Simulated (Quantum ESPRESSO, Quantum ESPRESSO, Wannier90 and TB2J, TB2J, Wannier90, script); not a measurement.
## GaFe3: do exchange couplings predict the energies of magnetic orders?

How well do couplings taken about one state of GaFe3 predict the energy of another order?

Main program and level: Quantum ESPRESSO, Wannier90 and TB2J; PBE, plane waves, collinear spins.

This is a report of a sequence of runs, with most program output left out.

## 1. Set-up

Symmetry: Fm-3m, No. 225, cubic system. The conventional cell has a = 5.783 Å, b = 5.783 Å, c = 5.783 Å, α = 90.00°, β = 90.00°, γ = 90.00°. Ga has 8 Fe at 2.50 Å nearest. Nearest to Fe lie 8 Fe at 2.50 Å. Nearest to Fe lie 4 Ga at 2.50 Å and 4 Fe at 2.50 Å. Farther neighbours are not listed.

The cell is taken from the Materials Project. 

## 2. Self-consistent run

Isotropic couplings come from the two spin channels of a collinear state, so this run has no spin–orbit coupling. It also sets the energy scale for the windows.

Starting order: parallel moments.

Input file scf.in:

```
&control
  calculation = 'scf', prefix = 'w', outdir = './tmp', pseudo_dir = './pseudo'
/
&system
  ibrav = 0, nat = 4, ntyp = 2
  ecutwfc = 77
  occupations = 'smearing', smearing = 'fd', degauss = 0.003675
  nbnd = 51
  nspin = 2
  starting_magnetization(2) = 0.262
/
&electrons
  conv_thr = 1e-09, mixing_beta = 0.4, mixing_mode = 'plain', electron_maxstep = 100
/
CELL_PARAMETERS angstrom
 0.00000000 2.89159400 2.89159400
 2.89159400 0.00000000 2.89159400
 2.89159400 2.89159400 0.00000000
ATOMIC_SPECIES
 Ga 1.0 Ga.upf
 Fe 1.0 Fe.upf
ATOMIC_POSITIONS crystal
 Ga 0.00000000 0.00000000 0.00000000
 Fe 0.50000000 0.50000000 0.50000000
 Fe 0.75000000 0.75000000 0.75000000
 Fe 0.25000000 0.25000000 0.25000000
K_POINTS automatic
 6 6 6 0 0 0
```

Launch:

```console
> OMP_NUM_THREADS=1 mpirun -n 4 pw.x -nk 4 -in scf.in > scf.out
```

Wall time 43 s (4 MPI ranks of Arm Neoverse V1, shared host).

Numbers from this step:

| Property | Result |
| --- | --- |
| Fermi energy | 17.67 eV |
| magnetization | 6.62 μB |
| absolute magnetization | 7.28 μB |

Spin moment in the sphere by atom:

| atom | spin moment in the sphere (μB) |
| --- | --- |
| Ga1 | -0.08 |
| Fe2 | 2.48 |
| Fe3 | 2.21 |
| Fe4 | 2.21 |

The run ends ferromagnetic, in the typed pattern.

## 3. Non-self-consistent run

This interface needs every point of a uniform mesh, without symmetry, and many empty states for the outer window.

Input file nscf.in:

```
&control
  calculation = 'nscf', prefix = 'w', outdir = './tmp', pseudo_dir = './pseudo', verbosity = 'low'
/
&system
  ibrav = 0, nat = 4, ntyp = 2
  ecutwfc = 77
  occupations = 'smearing', smearing = 'fd', degauss = 0.003675
  nbnd = 81
  nspin = 2
  starting_magnetization(2) = 0.262
  nosym = .true., noinv = .true.
/
&electrons
  conv_thr = 1e-09, mixing_beta = 0.4, mixing_mode = 'plain', electron_maxstep = 100, diago_full_acc = .true.
/
CELL_PARAMETERS angstrom
 0.00000000 2.89159400 2.89159400
 2.89159400 0.00000000 2.89159400
 2.89159400 2.89159400 0.00000000
ATOMIC_SPECIES
 Ga 1.0 Ga.upf
 Fe 1.0 Fe.upf
ATOMIC_POSITIONS crystal
 Ga 0.00000000 0.00000000 0.00000000
 Fe 0.50000000 0.50000000 0.50000000
 Fe 0.75000000 0.75000000 0.75000000
 Fe 0.25000000 0.25000000 0.25000000
K_POINTS crystal
64
 0.0000000000 0.0000000000 0.0000000000 0.01562500
 0.0000000000 0.0000000000 0.2500000000 0.01562500
 0.0000000000 0.0000000000 0.5000000000 0.01562500
 ... (the rest of the uniform mesh)
```

Launch:

```console
> OMP_NUM_THREADS=1 mpirun -n 4 pw.x -nk 4 -in nscf.in > nscf.out
```

It took 2.7 min on 4 MPI ranks; 11 min of CPU time.

## 4. The interface to Wannier90, spin up

Overlaps and projections are written for Wannier90; the same call with spin_component = 'down' serves the other channel.

Input file pw2wan.in:

```
&inputpp
  outdir = './tmp', prefix = 'w', seedname = 'w_up'
  write_mmn = .true., write_amn = .true., spin_component = 'up'
/
```

Launch:

```console
> OMP_NUM_THREADS=1 mpirun -n 4 pw2wannier90.x -in pw2wan.in > pw2wannier90_up.out
```

Wall time 30 s (4 MPI ranks).

## 5. Subspace and localisation, spin up

Wannier90 first disentangles the subspace, then fixes the gauge.

Input file w_up.win:

```
num_wann = 31
num_bands = 64
exclude_bands = 1-17
dis_win_max = 61.35
dis_froz_max = 20.67
dis_num_iter = 200
dis_conv_tol = 1e-7
dis_mix_ratio = 0.8
num_iter = 100
conv_tol = 1e-6
conv_window = 4
num_print_cycles = 50
guiding_centres = true
write_hr = true
write_xyz = true
begin projections
f=0.000000,0.000000,0.000000:s;p
f=0.500000,0.500000,0.500000:s;p;d
f=0.750000,0.750000,0.750000:s;p;d
f=0.250000,0.250000,0.250000:s;p;d
end projections
begin unit_cell_cart
ang
 0.00000000 2.89159400 2.89159400
 2.89159400 0.00000000 2.89159400
 2.89159400 2.89159400 0.00000000
end unit_cell_cart
begin atoms_frac
Ga 0.00000000 0.00000000 0.00000000
Fe 0.50000000 0.50000000 0.50000000
Fe 0.75000000 0.75000000 0.75000000
Fe 0.25000000 0.25000000 0.25000000
end atoms_frac
mp_grid = 4 4 4
begin kpoints
 0.0000000000 0.0000000000 0.0000000000
 0.0000000000 0.0000000000 0.2500000000
 0.0000000000 0.0000000000 0.5000000000
 ... (the rest of the uniform mesh)
end kpoints
```

Launch:

```console
> OMP_NUM_THREADS=1 mpirun -n 4 wannier90.x w_up > wannier90_up.out
```

Wannier90's subspace iteration was stopped at its cap, which is common practice; the check of the interpolation is the first test of the model.

Numbers from this step:

* gauge-invariant spread: 19.10 Å²
* diagonal spread: 0.002346 Å²
* off-diagonal spread: 5.976 Å²
* total spread: 25.08 Å²

Interpolated by postw90 (geninterp) along a path through the zone, the model misses the run's bands near the Fermi energy by 18 meV r.m.s. (114 meV at most).

## 6. Subspace and localisation, spin down

w_dn.win is the same file as w_up.win; the overlaps are those of the other spin channel.

Launch:

```console
> OMP_NUM_THREADS=1 mpirun -n 4 wannier90.x w_dn > wannier90_dn.out
```

Wannier90's subspace iteration was stopped at its cap, which is common practice; the check of the interpolation is the first test of the model.

Numbers from this step:

- gauge-invariant spread: 19.68 Å²
- diagonal spread: 0.007996 Å²
- off-diagonal spread: 7.394 Å²
- total spread: 27.09 Å²

Interpolated by postw90 (geninterp) along a path through the zone, the model misses the run's bands near the Fermi energy by 6.4 meV r.m.s. (32 meV at most).

## 7. Couplings by TB2J, mesh 7×7×7

TB2J builds Green's functions from the two spin models and rotates the on-site exchange splitting of each magnetic atom.

Launch:

```console
> OMP_NUM_THREADS=1 wann2J.py --posfile POSCAR --efermi 17.6747 --kmesh 7 7 7 --elements Fe --prefix_up w_up --prefix_down w_dn --emin -11.6 --nz 60 --rcut 8 --np 1 --output_path TB2J_results > tb2j.out
```

The first shells (meV; mean, least and largest); the sums below use all pairs:

| pair | distance (Å) | pairs | mean | least | largest |
| --- | --- | --- | --- | --- | --- |
| Fe-Fe | 2.504 | 16 | 16.3 | -8.13 | 38.2 |
| Fe-Fe | 2.892 | 12 | 35.3 | 2.91 | 82.7 |
| Fe-Fe | 4.089 | 36 | 1.67 | -12.4 | 10.9 |
| Fe-Fe | 4.795 | 48 | 0.294 | -3.91 | 4.96 |
| Fe-Fe | 5.008 | 16 | -4.75 | -9.48 | 0.104 |
| Fe-Fe | 5.783 | 18 | -0.0930 | -2.84 | 3.91 |
| Fe-Fe | 6.302 | 48 | 0.520 | -0.943 | 2.00 |
| Fe-Fe | 6.466 | 48 | 0.249 | -1.67 | 2.75 |

## 8. Order with parallel moments +++

Each order is converged on its own, with no rigid moments, to test what the couplings predict.

Input file order.in:

```
&control
  calculation = 'scf', prefix = 'w', outdir = './tmp', pseudo_dir = './pseudo'
/
&system
  ibrav = 0, nat = 4, ntyp = 2
  ecutwfc = 77
  occupations = 'smearing', smearing = 'fd', degauss = 0.003675
  nspin = 2
  starting_magnetization(2) = 0.262
/
&electrons
  conv_thr = 1e-07, mixing_beta = 0.25, mixing_mode = 'local-TF', electron_maxstep = 100
/
CELL_PARAMETERS angstrom
 0.00000000 2.89159400 2.89159400
 2.89159400 0.00000000 2.89159400
 2.89159400 2.89159400 0.00000000
ATOMIC_SPECIES
 Ga 1.0 Ga.upf
 Fe 1.0 Fe.upf
ATOMIC_POSITIONS crystal
 Ga 0.00000000 0.00000000 0.00000000
 Fe 0.50000000 0.50000000 0.50000000
 Fe 0.75000000 0.75000000 0.75000000
 Fe 0.25000000 0.25000000 0.25000000
K_POINTS automatic
 9 9 9 0 0 0
```

Launch:

```console
> OMP_NUM_THREADS=1 mpirun -n 4 pw.x -nk 4 -in order.in > order.out
```

Run time: 61 s. Hardware: 4 MPI ranks.

The typed signs were kept, and the largest moment is 2.49 μB.

## 9. Order antiferro q=(0,0,1/2) +−+−+−

The next order is run with the same settings on a mesh of roughly like spacing.

Input file order.in:

```
&control
  calculation = 'scf', prefix = 'w', outdir = './tmp', pseudo_dir = './pseudo'
/
&system
  ibrav = 0, nat = 8, ntyp = 3
  ecutwfc = 77
  occupations = 'smearing', smearing = 'fd', degauss = 0.003675
  nspin = 2
  starting_magnetization(2) = 0.262
  starting_magnetization(3) = -0.262
/
&electrons
  conv_thr = 1e-07, mixing_beta = 0.25, mixing_mode = 'local-TF', electron_maxstep = 100
/
CELL_PARAMETERS angstrom
 0.00000000 2.89159400 2.89159400
 2.89159400 0.00000000 2.89159400
 5.78318800 5.78318800 0.00000000
ATOMIC_SPECIES
 Ga 1.0 Ga.upf
 Fe1 1.0 Fe.upf
 Fe2 1.0 Fe.upf
ATOMIC_POSITIONS crystal
 Ga 0.00000000 0.00000000 0.00000000
 Ga 0.00000000 0.00000000 0.50000000
 Fe1 0.50000000 0.50000000 0.25000000
 Fe2 0.50000000 0.50000000 0.75000000
 Fe1 0.75000000 0.75000000 0.37500000
 Fe2 0.75000000 0.75000000 0.87500000
 Fe1 0.25000000 0.25000000 0.12500000
 Fe2 0.25000000 0.25000000 0.62500000
K_POINTS automatic
 10 10 5 0 0 0
```

Run time: 10 min. Hardware: 4 MPI ranks; 40 min of CPU time.

The typed signs were kept, and the largest moment is 2.52 μB.

## 10. Order antiferro q=(0,1/2,1/2) +−+−+−

This run holds the same structure in another cell (b 4.089 → 8.179 Å, c 8.179 → 7.083 Å, α 60.0 → 30.0°, β 60.0 → 54.7°).

Input file order.in:

```
&control
  calculation = 'scf', prefix = 'w', outdir = './tmp', pseudo_dir = './pseudo'
/
&system
  ibrav = 0, nat = 8, ntyp = 3
  ecutwfc = 77
  occupations = 'smearing', smearing = 'fd', degauss = 0.003675
  nspin = 2
  starting_magnetization(2) = 0.262
  starting_magnetization(3) = -0.262
/
&electrons
  conv_thr = 1e-07, mixing_beta = 0.25, mixing_mode = 'local-TF', electron_maxstep = 100
/
CELL_PARAMETERS angstrom
 0.00000000 2.89159400 2.89159400
 5.78318800 0.00000000 5.78318800
 5.78318800 2.89159400 2.89159400
ATOMIC_SPECIES
 Ga 1.0 Ga.upf
 Fe1 1.0 Fe.upf
 Fe2 1.0 Fe.upf
ATOMIC_POSITIONS crystal
 Ga 0.00000000 0.00000000 0.00000000
 Ga 0.00000000 0.50000000 0.00000000
 Fe1 0.50000000 0.00000000 0.50000000
 Fe2 0.50000000 0.50000000 0.50000000
 Fe1 0.75000000 0.00000000 0.75000000
 Fe2 0.75000000 0.50000000 0.75000000
 Fe1 0.25000000 0.00000000 0.25000000
 Fe2 0.25000000 0.50000000 0.25000000
K_POINTS automatic
 9 9 9 0 0 0
```

Elapsed: 30 min, on 4 MPI ranks.

The typed signs were kept, and the largest moment is 2.46 μB.

## 11. Prediction against energy

With E = −Σ J e·e over ordered pairs, the couplings give each order's energy by summing J times the product of the signs. Wavevectors q are fractions of the reciprocal vectors of the primitive cell. Both columns are counted from the first order, in meV a magnetic atom.

| order | largest moment (μB) | self-consistent | from the couplings |
| --- | --- | --- | --- |
| ferro +++ | 2.49 | 0.0 | 0.0 |
| antiferro q=(0,0,1/2) +−+−+− | 2.52 | 80.3 | 242.8 |
| antiferro q=(0,1/2,1/2) +−+−+− | 2.46 | 171.0 | 230.3 |

## 12. What came out

```json
{"energy of antiferro q=(0,0,1/2) +−+−+− above the first order": "80.3 meV self-consistent, 242.8 meV from the couplings", "energy of antiferro q=(0,1/2,1/2) +−+−+− above the first order": "171.0 meV self-consistent, 230.3 meV from the couplings"}
```

In words: For antiferro q=(0,0,1/2) +−+−+− the couplings predict 242.8 meV and the self-consistent runs give 80.3 meV, a ratio of 3.02. For antiferro q=(0,1/2,1/2) +−+−+− the couplings predict 230.3 meV and the self-consistent runs give 171.0 meV, a ratio of 1.35. Of the orders run, ferro +++ lies lowest. The couplings were taken on one mesh alone. Bonds that symmetry makes equal differ by up to 96 % of the largest coupling, so the Wannier model or TB2J's handling of it breaks the symmetry, and the couplings are unreliable; the predicted energies can change with the choice among symmetry-equal directions of an order. The couplings reach to 7.5 Å, describe small rotations about one state, and rest on the on-site splitting alone; TB2J also has known faults with misplaced Wannier centres. Other orders than these were not tried.

[Logs and program files are shortened in this print: banners, set-up blocks, solver, clock and traceback lines can be left out without a mark of their own.]

[Logs are printed without paths, hosts, clocks, repeated set-up lines and the standing remarks that a program may print on its own settings, such as how far it seeks lower states.]

[Hosts, paths, dates, database ids (printed as entryN), source tags and the programs' standing remarks are cut or masked in the printed files.]

[Where a cell is said to come from a database of computed structures, the database is the Materials Project.]

[Lattice constants of own cells that a recipe calls measured were typed without a cited source.]

[This study's Quantum ESPRESSO runs used version 7.5.]
